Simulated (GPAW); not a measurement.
# Energy-loss spectra of TiSi2 (Zhiqinite) at finite momentum

What would EELS show for TiSi2 (Zhiqinite) at finite q? The cell comes from an older database entry, whose edges can differ from later determinations, mostly by under a per cent.

Program: GPAW 26.7.0. Level of theory: DFT, LDA, plane-wave PAW (GPAW data sets), scalar-relativistic, RPA, finite momentum transfer. Results are calculated unless marked as measured.

This is a report of a sequence of runs, with most program output left out.

The database entry behind the starting cell is an old determination (1939), so it need not match the best structure at ambient conditions.

## (1) Set-up

Symmetry: Fddd, No. 70, orthorhombic system. The conventional cell has a = 4.773 Å, b = 8.236 Å, c = 8.523 Å, α = 90.00°, β = 90.00°, γ = 90.00°. Nearest to Ti lie 10 Si at 2.54 to 2.75 Å. Nearest to Si lie 5 Ti at 2.54 to 2.75 Å and 5 Si at 2.54 to 2.75 Å. Farther neighbours are not listed.

Structure file:

```cif
data_structure
_symmetry_space_group_name_H-M 'Fddd:1'
_symmetry_Int_Tables_number 70
_cell_length_a 4.7730
_cell_length_b 8.2360
_cell_length_c 8.5230
_cell_angle_alpha 90.000
_cell_angle_beta 90.000
_cell_angle_gamma 90.000
_cell_volume 335.04
loop_
_atom_site_label
_atom_site_type_symbol
_atom_site_symmetry_multiplicity
_atom_site_Wyckoff_symbol
_atom_site_fract_x
_atom_site_fract_y
_atom_site_fract_z
_atom_site_occupancy
Ti1 Ti 8 b 0.50000 0.00000 0.00000 1
Si1 Si 16 f 0.50000 0.33300 0.00000 1
```

## (2) Ground state

The self-consistent density comes first; it also tells whether there is a gap, which decides the occupations and the need for a Drude term.

This step: DFT, LDA, plane-wave PAW (GPAW data sets), scalar-relativistic, ground state (GPAW 26.7.0).

File gs.py:

```python
from ase import Atoms
from ase.dft.bandgap import bandgap
from gpaw import GPAW, PW, FermiDirac

atoms = Atoms(['Ti', 'Ti', 'Si', 'Si', 'Si', 'Si'],
              cell=[[0.000000000000, 4.118000000000, 4.261500000000],
                    [2.386500000000, 0.000000000000, 4.261500000000],
                    [2.386500000000, 4.118000000000, 0.000000000000]],
              scaled_positions=[[0.500000000000, 0.500000000000, 0.500000000000],
                                [0.750000000000, 0.750000000000, 0.750000000000],
                                [0.833000000000, 0.167000000000, 0.833000000000],
                                [0.167000000000, 0.833000000000, 0.167000000000],
                                [0.417000000000, 0.083000000000, 0.417000000000],
                                [0.083000000000, 0.417000000000, 0.083000000000]],
              pbc=[True, True, True])
atoms.calc = GPAW(mode=PW(500), xc='LDA', kpts={'size': (6, 6, 6), 'gamma': True},
                  occupations=FermiDirac(0.05), maxiter=150, txt='gs.txt')
print('energy (eV)', atoms.get_potential_energy())
print('Fermi level (eV)', atoms.calc.get_fermi_level())
print('valence electrons', atoms.calc.get_number_of_electrons())
print('gap (eV)', bandgap(atoms.calc, output=None)[0])
print('direct gap (eV)', bandgap(atoms.calc, direct=True, output=None)[0])
atoms.calc.write('gs.gpw')
```

Command:

```sh
> OMP_NUM_THREADS=1 python gs.py
```

Wall time 77 s (1 thread of Arm Neoverse V1, shared host); peak memory 0.25 GiB.

This step gave:

| Item | Value |
| --- | --- |
| energy | -42.60 eV |
| Fermi energy | 9.589 eV |
| electrons | 40 |

There are states at the Fermi level within the smearing, so the occupations stay smeared.

## (3) Bands for the response

The response needs many more empty bands than the density does.

This step: DFT, LDA, plane-wave PAW (GPAW data sets), scalar-relativistic, bands at fixed density (GPAW 26.7.0).

File nscf.py:

```python
from ase.dft.bandgap import bandgap
from gpaw import GPAW, FermiDirac

calc = GPAW('gs.gpw').fixed_density(kpts={'size': (8, 8, 8), 'gamma': True}, nbands=87, convergence={'bands': 81},
                                    occupations=FermiDirac(0.05), txt='nscf.txt')
print('gap (eV)', bandgap(calc, output=None)[0])
print('direct gap (eV)', bandgap(calc, direct=True, output=None)[0])
print('top band over the Fermi level (eV)', min(calc.get_eigenvalues(kpt=k)[80] for k in range(len(calc.get_ibz_k_points()))) - calc.get_fermi_level())
calc.write('full.gpw', mode='all')
```

Command:

```sh
> OMP_NUM_THREADS=1 python nscf.py
```

Run time: 12 min. Hardware: 1 thread; peak memory 0.55 GiB.

## (4) Loss at finite momentum

At finite momentum transfer the loss function −Im 1/ε shows plasmons and single-particle transitions.

This step: DFT, LDA, plane-wave PAW (GPAW data sets), scalar-relativistic, RPA, finite momentum transfer (GPAW 26.7.0).

File eels.py:

```python
import numpy as np
from gpaw.response.df import DielectricFunction

df = DielectricFunction('full.gpw', frequencies={'type': 'nonlinear', 'domega0': 0.03, 'omega2': 8},
                        ecut=50,
                        eta=0.15,
                        nbands=81,
                        txt='df.txt')
for i, q_c in enumerate([[0.1250000000, 0.0000000000, 0.0000000000], [0.2500000000, 0.0000000000, 0.0000000000], [0.3750000000, 0.0000000000, 0.0000000000]]):
    df.get_eels_spectrum(xc='RPA', q_c=np.array(q_c), filename=f'eels_{i}.csv')
```

Command:

```sh
> OMP_NUM_THREADS=1 python eels.py
```

Elapsed: 14 min, on 1 thread; peak memory 0.38 GiB.

Read-outs, printed or worked out from the files:

```
centre of weight of the strongest loss peak in the window : 19.55 eV
```

The loss function −Im 1/ε(q,E) has structure finer than the step of the table below, so its rows give means over 1 eV, whole bins alone (the curve runs from 0 to 31.9 eV). Peaks (eV: height): q = 0.21 Å⁻¹ 19.6: 8.20; q = 0.42 Å⁻¹ 19.9: 6.70; q = 0.63 Å⁻¹ 20.6: 5.45.

The momentum lies along (-0.78, 0.45, 0.44); shown as far as the bands summed reach, 32 eV; sum at mesh points, not converged in k. Table of loss function −Im 1/ε(q,E) by energy loss; means over each step:

```
energy loss (eV)  q = 0.21 Å⁻¹  q = 0.42 Å⁻¹  q = 0.63 Å⁻¹
               1        0.0220        0.0146        0.0114
               2        0.0389        0.0311        0.0274
               3        0.0431        0.0412        0.0391
               4        0.0498        0.0527        0.0550
               5        0.0494        0.0578        0.0676
               6        0.0519        0.0637        0.0791
               7        0.0595        0.0725        0.0904
               8        0.0699        0.0833        0.1000
               9        0.0830        0.0990         0.118
              10         0.101         0.120         0.148
              11         0.126         0.148         0.181
              12         0.154         0.177         0.217
              13         0.196         0.215         0.245
              14         0.269         0.288         0.311
              15         0.379         0.388         0.423
              16         0.592         0.584         0.571
              17          1.08         0.959         0.833
              18          2.37          1.84          1.34
              19          6.20          4.33          2.57
              20          6.58          6.35          4.55
              21          2.96          3.96          4.79
              22          1.38          1.87          2.83
              23         0.743         0.946          1.43
              24         0.473         0.577         0.827
              25         0.320         0.385         0.548
              26         0.231         0.277         0.380
              27         0.171         0.209         0.275
              28         0.135         0.169         0.222
              29         0.116         0.139         0.177
              30         0.104         0.119         0.150
              31        0.0934         0.107         0.130
```

## (5) Results

```
centre of weight of the strongest loss peak in the window (loss at finite momentum, q = 0.21 per Å) : 19.5 eV
```

**Reading.** At q = 0.21 Å⁻¹ the loss function has distinct maxima near 19.5 eV. Loss at finite momentum: the centre of weight of the main loss peak, taken over the points above half height, moves from 19.5 eV at q = 0.21 Å⁻¹ to 20.6 eV at 0.63 Å⁻¹. Heights and fine structure depend on the k-mesh and the broadening typed. The window ends at 32 eV, and stronger loss can lie above it. 

[Machine, clock and banner lines and Python warnings are left out of the logs.]

[Logs are printed without paths, hosts, clocks, repeated set-up lines and the standing remarks that a program may print on its own settings, such as how far it seeks lower states.]

[Hosts, paths, dates, database ids (printed as entryN), source tags and the programs' standing remarks are cut or masked in the printed files.]
